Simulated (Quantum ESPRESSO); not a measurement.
# The valence band of TiS2 as photoemission sees it, part 2 of 11

Aim: the valence spectrum of TiS2 from He I to hard X-rays, and which orbitals make each feature.

Quantum ESPRESSO 7.5; DFT, PBE, plane waves, ultrasoft GBRV pseudopotentials, scalar-relativistic (the session's first sound run).

So far. Step 2 (The base run: self-consistent run): The run ends at a pressure of 0.55 GPa, with forces up to 0.13 eV/Å.

## 3. The base run: levels for the DOS

The levels for the density of states are solved on the fixed potential, without another SCF cycle.

Input file nscf.in:

```
&control
  calculation = 'nscf'
  prefix = 'pes'
  outdir = './tmp'
  pseudo_dir = './pp'
  verbosity = 'high'
/
&system
  ibrav = 0
  nat = 9
  ntyp = 2
  ecutwfc = 40.0
  ecutrho = 200.0
  occupations = 'smearing'
  nbnd = 58
  smearing = 'fd'
  degauss = 0.00367
/
&electrons
  conv_thr = 5.4e-08
  mixing_beta = 0.5
  electron_maxstep = 120
  diago_full_acc = .true.
/
ATOMIC_SPECIES
Ti 47.8670 ti_pbe_v1.4.uspp.F.UPF
S 32.0600 s_pbe_v1.4.uspp.F.UPF
CELL_PARAMETERS angstrom
 3.425741693 0.000000000 0.000000000
 -1.712870846 2.966779333 0.000000000
 0.000000000 0.000000000 18.051764491
ATOMIC_POSITIONS crystal
Ti 0.333333333 0.666666667 0.163140890
Ti 0.333333333 0.666666667 0.837081630
Ti 0.333333333 0.666666667 0.499787610
S 0.000000000 0.000000000 0.422094390
S 0.000000000 0.000000000 0.085594680
S 0.000000000 0.000000000 0.759283810
S 0.666666667 0.333333333 0.240879460
S 0.666666667 0.333333333 0.914682480
S 0.666666667 0.333333333 0.577455040
K_POINTS automatic
18 18 4 0 0 0
```

Started as:

```bash
$ OMP_NUM_THREADS=1 mpirun -n 4 pw.x -nk 4 -in nscf.in > nscf.out
```

The log of the run:

```text
[banner, memory and clock lines left out]
Program PWSCF v.7.5 starts

          URL

     Atomic positions and unit cell read from directory:
     ./tmp/pes.save/

     Message from routine setup:
     using ibrav=0 with symmetry is DISCOURAGED, use correct ibrav instead

     G-vector sticks info

     bravais-lattice index     =            0
     lattice parameter (alat)  =       6.4737  a.u.
     unit-cell volume          =    1238.1011 (a.u.)^3
     number of atoms/cell      =            9
     number of atomic types    =            2
     number of electrons       =        72.00
     number of Kohn-Sham states=           58
     kinetic-energy cutoff     =      40.0000  Ry
     charge density cutoff     =     200.0000  Ry
     Exchange-correlation=  SLA  PW   PBX  PBC
                           (   1   4   3   4   0   0   0)

     celldm(1)=   6.473714  celldm(2)=   0.000000  celldm(3)=   0.000000
     celldm(4)=   0.000000  celldm(5)=   0.000000  celldm(6)=   0.000000

     crystal axes: (cart. coord. in units of alat)
               a(1) = (   1.000000   0.000000   0.000000 )
               a(2) = (  -0.500000   0.866025   0.000000 )
               a(3) = (   0.000000   0.000000   5.269447 )

     reciprocal axes: (cart. coord. in units 2 pi/alat)
               b(1) = (  1.000000  0.577350 -0.000000 )
               b(2) = (  0.000000  1.154701  0.000000 )
               b(3) = (  0.000000 -0.000000  0.189773 )

     PseudoPot. # 1 for Ti read from file:
     ./pp/ti_pbe_v1.4.uspp.F.UPF
     Pseudo is Ultrasoft + core correction, Zval = 12.0
     Generated by new atomic code, or converted to UPF format
     Using radial grid of  851 points,  6 beta functions with:
                l(1) =   0
                l(2) =   0
                l(3) =   1
                l(4) =   1
                l(5) =   2
                l(6) =   2
     Q(r) pseudized with  6 coefficients,  rinner =    1.000   1.000   1.000
                                                       1.000   1.000

     PseudoPot. # 2 for S  read from file:
     ./pp/s_pbe_v1.4.uspp.F.UPF
     Pseudo is Ultrasoft + core correction, Zval =  6.0
     Generated by new atomic code, or converted to UPF format
     Using radial grid of  907 points,  6 beta functions with:
                l(1) =   0
                l(2) =   0
                l(3) =   1
                l(4) =   1
                l(5) =   2
                l(6) =   2
     Q(r) pseudized with  8 coefficients,  rinner =    1.300   1.300   1.300
                                                       1.300   1.300

     atomic species   valence    mass     pseudopotential
     Ti               12.00    47.86700     Ti( 1.00)
     S                 6.00    32.06000     S ( 1.00)

      6 Sym. Ops. (no inversion) found

                                    s                        frac. trans.

      isym =  1     identity

 cryst.   s( 1) = (     1          0          0      )
                  (     0          1          0      )
                  (     0          0          1      )

 cart.    s( 1) = (  1.0000000  0.0000000  0.0000000 )
                  (  0.0000000  1.0000000  0.0000000 )
                  (  0.0000000  0.0000000  1.0000000 )

      isym =  2     120 deg rotation - cryst. axis [0,0,1]

 cryst.   s( 2) = (     0          1          0      )
                  (    -1         -1          0      )
                  (     0          0          1      )

 cart.    s( 2) = ( -0.5000000 -0.8660254  0.0000000 )
                  (  0.8660254 -0.5000000  0.0000000 )
                  (  0.0000000  0.0000000  1.0000000 )

      isym =  3     120 deg rotation - cryst. axis [0,0,-1]

 cryst.   s( 3) = (    -1         -1          0      )
                  (     1          0          0      )
                  (     0          0          1      )

 cart.    s( 3) = ( -0.5000000  0.8660254  0.0000000 )
                  ( -0.8660254 -0.5000000  0.0000000 )
                  (  0.0000000  0.0000000  1.0000000 )

      isym =  4     inv. 180 deg rotation - cart. axis [1,0,0]

 cryst.   s( 4) = (    -1          0          0      )
                  (     1          1          0      )
                  (     0          0          1      )

 cart.    s( 4) = ( -1.0000000  0.0000000  0.0000000 )
                  (  0.0000000  1.0000000  0.0000000 )
                  (  0.0000000  0.0000000  1.0000000 )

      isym =  5     inv. 180 deg rotation - cryst. axis [0,1,0]

 cryst.   s( 5) = (     1          1          0      )
                  (     0         -1          0      )
                  (     0          0          1      )

 cart.    s( 5) = (  0.5000000  0.8660254  0.0000000 )
                  (  0.8660254 -0.5000000  0.0000000 )
                  (  0.0000000  0.0000000  1.0000000 )

      isym =  6     inv. 180 deg rotation - cryst. axis [1,1,0]

 cryst.   s( 6) = (     0         -1          0      )
                  (    -1          0          0      )
                  (     0          0          1      )

 cart.    s( 6) = (  0.5000000 -0.8660254  0.0000000 )
                  ( -0.8660254 -0.5000000  0.0000000 )
                  (  0.0000000  0.0000000  1.0000000 )

   Cartesian axes

     site n.     atom                  positions (alat units)
         1        Ti     tau(   1) = (  -0.0000000   0.5773503   0.8596623  )
         2        Ti     tau(   2) = (  -0.0000000   0.5773503   4.4109573  )
         3        Ti     tau(   3) = (  -0.0000000   0.5773503   2.6336044  )
         4        S      tau(   4) = (   0.0000000   0.0000000   2.2242040  )
         5        S      tau(   5) = (   0.0000000   0.0000000   0.4510366  )
         6        S      tau(   6) = (   0.0000000   0.0000000   4.0010058  )
         7        S      tau(   7) = (   0.5000000   0.2886751   1.2693016  )
         8        S      tau(   8) = (   0.5000000   0.2886751   4.8198709  )
         9        S      tau(   9) = (   0.5000000   0.2886751   3.0428688  )

   Crystallographic axes

     site n.     atom                  positions (cryst. coord.)
         1        Ti     tau(   1) = (  0.3333333  0.6666667  0.1631409  )
         2        Ti     tau(   2) = (  0.3333333  0.6666667  0.8370816  )
         3        Ti     tau(   3) = (  0.3333333  0.6666667  0.4997876  )
         4        S      tau(   4) = (  0.0000000  0.0000000  0.4220944  )
         5        S      tau(   5) = (  0.0000000  0.0000000  0.0855947  )
         6        S      tau(   6) = (  0.0000000  0.0000000  0.7592838  )
         7        S      tau(   7) = (  0.6666667  0.3333333  0.2408795  )
         8        S      tau(   8) = (  0.6666667  0.3333333  0.9146825  )
         9        S      tau(   9) = (  0.6666667  0.3333333  0.5774550  )

[...]
Computing kpt #:    34  of    35 on this pool

     Computing kpt #:    35  of    35 on this pool

     ethr =  7.50E-11,  avg # of iterations = 69.6

     End of band structure calculation

          k = 0.0000 0.0000 0.0000 (  5361 PWs)   bands (ev):

   -50.7212 -50.7206 -50.7194 -26.9514 -26.9511 -26.9499 -26.9025 -26.9025
   -26.9014 -26.9014 -26.9008 -26.9008  -6.6770  -6.5529  -6.5340  -5.4106
    -5.3691  -5.1691   1.9181   2.5405   2.6186   4.1165   4.1165   4.1318
     4.1318   4.1338   4.1338   5.2663   5.3528   6.5754   6.9021   6.9021
     6.9200   6.9200   6.9720   6.9720   7.4030   7.4030   7.4056   7.4056
     7.4105   7.4105   7.9253   8.3202   8.3490  10.5365  10.5365  10.6425
    10.6425  10.6584  10.6584  13.1199  13.2557  13.2876  13.5073  14.5876
    14.6356  16.5029

     occupation numbers
     1.0000   1.0000   1.0000   1.0000   1.0000   1.0000   1.0000   1.0000
     1.0000   1.0000   1.0000   1.0000   1.0000   1.0000   1.0000   1.0000
     1.0000   1.0000   1.0000   1.0000   1.0000   1.0000   1.0000   1.0000
     1.0000   1.0000   1.0000   1.0000   1.0000   0.9993   0.6746   0.6746
     0.5915   0.5915   0.3382   0.3382   0.0001   0.0001   0.0001   0.0001
     0.0001   0.0001   0.0000   0.0000   0.0000   0.0000   0.0000   0.0000
     0.0000   0.0000   0.0000   0.0000   0.0000   0.0000   0.0000   0.0000
     0.0000   0.0000

          k = 0.0000 0.0000 0.0474 (  5361 PWs)   bands (ev):

   -50.7212 -50.7206 -50.7194 -26.9514 -26.9511 -26.9499 -26.9025 -26.9025
   -26.9014 -26.9014 -26.9008 -26.9008  -6.6681  -6.5897  -6.5047  -5.4520
[...]
14.9639  16.3702

     occupation numbers
[...]
0.0000   0.0000

          k = 0.0000 0.0000-0.0949 (  5348 PWs)   bands (ev):

[...]
15.1212  16.2612

     occupation numbers
[...]
0.0000   0.0000

          k = 0.0000 0.0642 0.0000 (  5357 PWs)   bands (ev):

[...]
14.7802  16.3045

     occupation numbers
[...]
0.0000   0.0000

          k = 0.0000 0.0642 0.0474 (  5350 PWs)   bands (ev):

[...]
15.1101  16.2317

     occupation numbers
[...]
0.0000   0.0000

          k = 0.0000 0.0642-0.0949 (  5338 PWs)   bands (ev):

[...]
15.2574  16.2135

     occupation numbers
[...]
0.0000   0.0000

          k = 0.0000 0.1283 0.0000 (  5319 PWs)   bands (ev):

[...]
15.1783  15.9920

     occupation numbers
[...]
0.0000   0.0000

          k = 0.0000 0.1283 0.0474 (  5329 PWs)   bands (ev):

[...]
occupation numbers
[...]
k = 0.0000 0.1283-0.0949 (  5342 PWs)   bands (ev):

[...]
occupation numbers
[...]
k = 0.0000 0.1925 0.0000 (  5301 PWs)   bands (ev):

[...]
occupation numbers
[...]
k = 0.0000 0.1925 0.0474 (  5327 PWs)   bands (ev):

[...]
occupation numbers
[...]
k = 0.0000 0.1925-0.0949 (  5328 PWs)   bands (ev):

[...]
occupation numbers
[...]
k = 0.0000 0.2566 0.0000 (  5313 PWs)   bands (ev):

[...]
occupation numbers
[...]
k = 0.0000 0.2566 0.0474 (  5310 PWs)   bands (ev):

[...]
occupation numbers
[...]
k = 0.0000 0.2566-0.0949 (  5314 PWs)   bands (ev):

[...]
occupation numbers
[...]
k = 0.0000 0.3208 0.0000 (  5307 PWs)   bands (ev):

[...]
occupation numbers
[...]
k = 0.0000 0.3208 0.0474 (  5303 PWs)   bands (ev):

[...]
k = 0.0000 0.3208-0.0949 (  5296 PWs)   bands (ev):

[...]
k = 0.0000 0.3849 0.0000 (  5287 PWs)   bands (ev):

[...]
k = 0.0000 0.3849 0.0474 (  5292 PWs)   bands (ev):

[...]
k = 0.0000 0.3849-0.0949 (  5294 PWs)   bands (ev):

[...]
k = 0.0000 0.4491 0.0000 (  5270 PWs)   bands (ev):

[...]
k = 0.0000 0.4491 0.0474 (  5281 PWs)   bands (ev):

[...]
k = 0.0000 0.4491-0.0949 (  5268 PWs)   bands (ev):

[...]
k = 0.0000 0.5132-0.0949 (  5256 PWs)   bands (ev):

[...]
k = 0.0000-0.5774 0.0000 (  5238 PWs)   bands (ev):

[...]
k = 0.0000-0.5774 0.0474 (  5262 PWs)   bands (ev):

[...]
k = 0.0000-0.5774-0.0949 (  5256 PWs)   bands (ev):

[...]
k = 0.0556 0.0962-0.0949 (  5326 PWs)   bands (ev):

[...]
k = 0.0556 0.1604-0.0949 (  5332 PWs)   bands (ev):

[...]
k = 0.0556 0.2245-0.0949 (  5320 PWs)   bands (ev):

[...]
k = 0.0556 0.2887-0.0949 (  5314 PWs)   bands (ev):

[...]
k = 0.0556 0.3528-0.0949 (  5298 PWs)   bands (ev):

[...]
k = 0.0556 0.4170-0.0949 (  5280 PWs)   bands (ev):

[...]
k = 0.0556 0.4811-0.0949 (  5260 PWs)   bands (ev):

[...]
k = 0.0556 0.5453-0.0949 (  5264 PWs)   bands (ev):

[...]
k = 0.1111 0.1925-0.0949 (  5334 PWs)   bands (ev):

[...]
k = 0.1111 0.2566-0.0949 (  5322 PWs)   bands (ev):

[...]
k = 0.1111 0.3208 0.0474 (  5308 PWs)   bands (ev):

[...]
k = 0.1111 0.3208-0.0949 (  5304 PWs)   bands (ev):

[...]
k = 0.1111 0.3849 0.0000 (  5300 PWs)   bands (ev):

[...]
k = 0.1111 0.3849 0.0474 (  5290 PWs)   bands (ev):

[...]
occupation numbers
[...]
k = 0.1111 0.3849-0.0949 (  5290 PWs)   bands (ev):

[...]
occupation numbers
[...]
k = 0.1111 0.4491 0.0000 (  5281 PWs)   bands (ev):

[...]
occupation numbers
[...]
k = 0.1111 0.4491 0.0474 (  5280 PWs)   bands (ev):

[...]
occupation numbers
[...]
k = 0.1111 0.4491-0.0949 (  5262 PWs)   bands (ev):

[...]
15.1082  15.3989

     occupation numbers
[...]
0.0000   0.0000

          k = 0.1111 0.5132 0.0000 (  5270 PWs)   bands (ev):

[...]
14.5486  15.2619

     occupation numbers
[...]
0.0000   0.0000

          k = 0.1111 0.5132 0.0474 (  5262 PWs)   bands (ev):

[...]
14.7440  15.2627

     occupation numbers
[...]
0.0000   0.0000

          k = 0.1111 0.5132-0.0949 (  5250 PWs)   bands (ev):

[...]
14.8001  15.2260

     occupation numbers
[...]
1.0000   1.0000   1.0000   1.0000   1.0000   1.0000   1.0000   1.0000
     1.0000   1.0000   1.0000   1.0000   1.0000   1.0000   1.0000   1.0000
     1.0000   1.0000   1.0000   1.0000   0.0001   0.0000   0.0000   0.0000
     0.0000   0.0000   0.0000   0.0000   0.0000   0.0000   0.0000   0.0000
     0.0000   0.0000   0.0000   0.0000   0.0000   0.0000   0.0000   0.0000
     0.0000   0.0000

          k = 0.1111 0.5774 0.0000 (  5262 PWs)   bands (ev):

   -50.7096 -50.7090 -50.7077 -27.0214 -27.0203 -27.0199 -26.9400 -26.9389
   -26.9384 -26.9261 -26.9258 -26.9246  -5.1100  -5.0888  -5.0484  -4.9583
    -4.9003  -4.8994   1.8602   1.8746   1.9156   2.7801   2.8289   3.0939
     4.1198   4.1342   4.1411   4.1590   4.1611   4.1771   4.
```

Run time: 5.4 min. Hardware: 4 MPI ranks of Arm Neoverse V1, shared host; 22 min of CPU time.

Numbers from this step:

```yaml
fermi_energy: 6.938 eV
```

(Continued in part 3 of 11.)

[Logs are printed without paths, hosts, clocks, repeated set-up lines and the standing remarks that a program may print on its own settings, such as how far it seeks lower states.]

[Hosts, paths, dates, database ids (printed as entryN), source tags and the programs' standing remarks are cut or masked in the printed files.]

[Maps of the electrostatic potential energy from the unnamed code leave out the sawtooth potential of an applied field or a dipole correction, so their vacuum need not be flat; work functions include it.]

[Peak lists hold at most the 14 tallest peaks of each spectrum; further lines can be left out.]
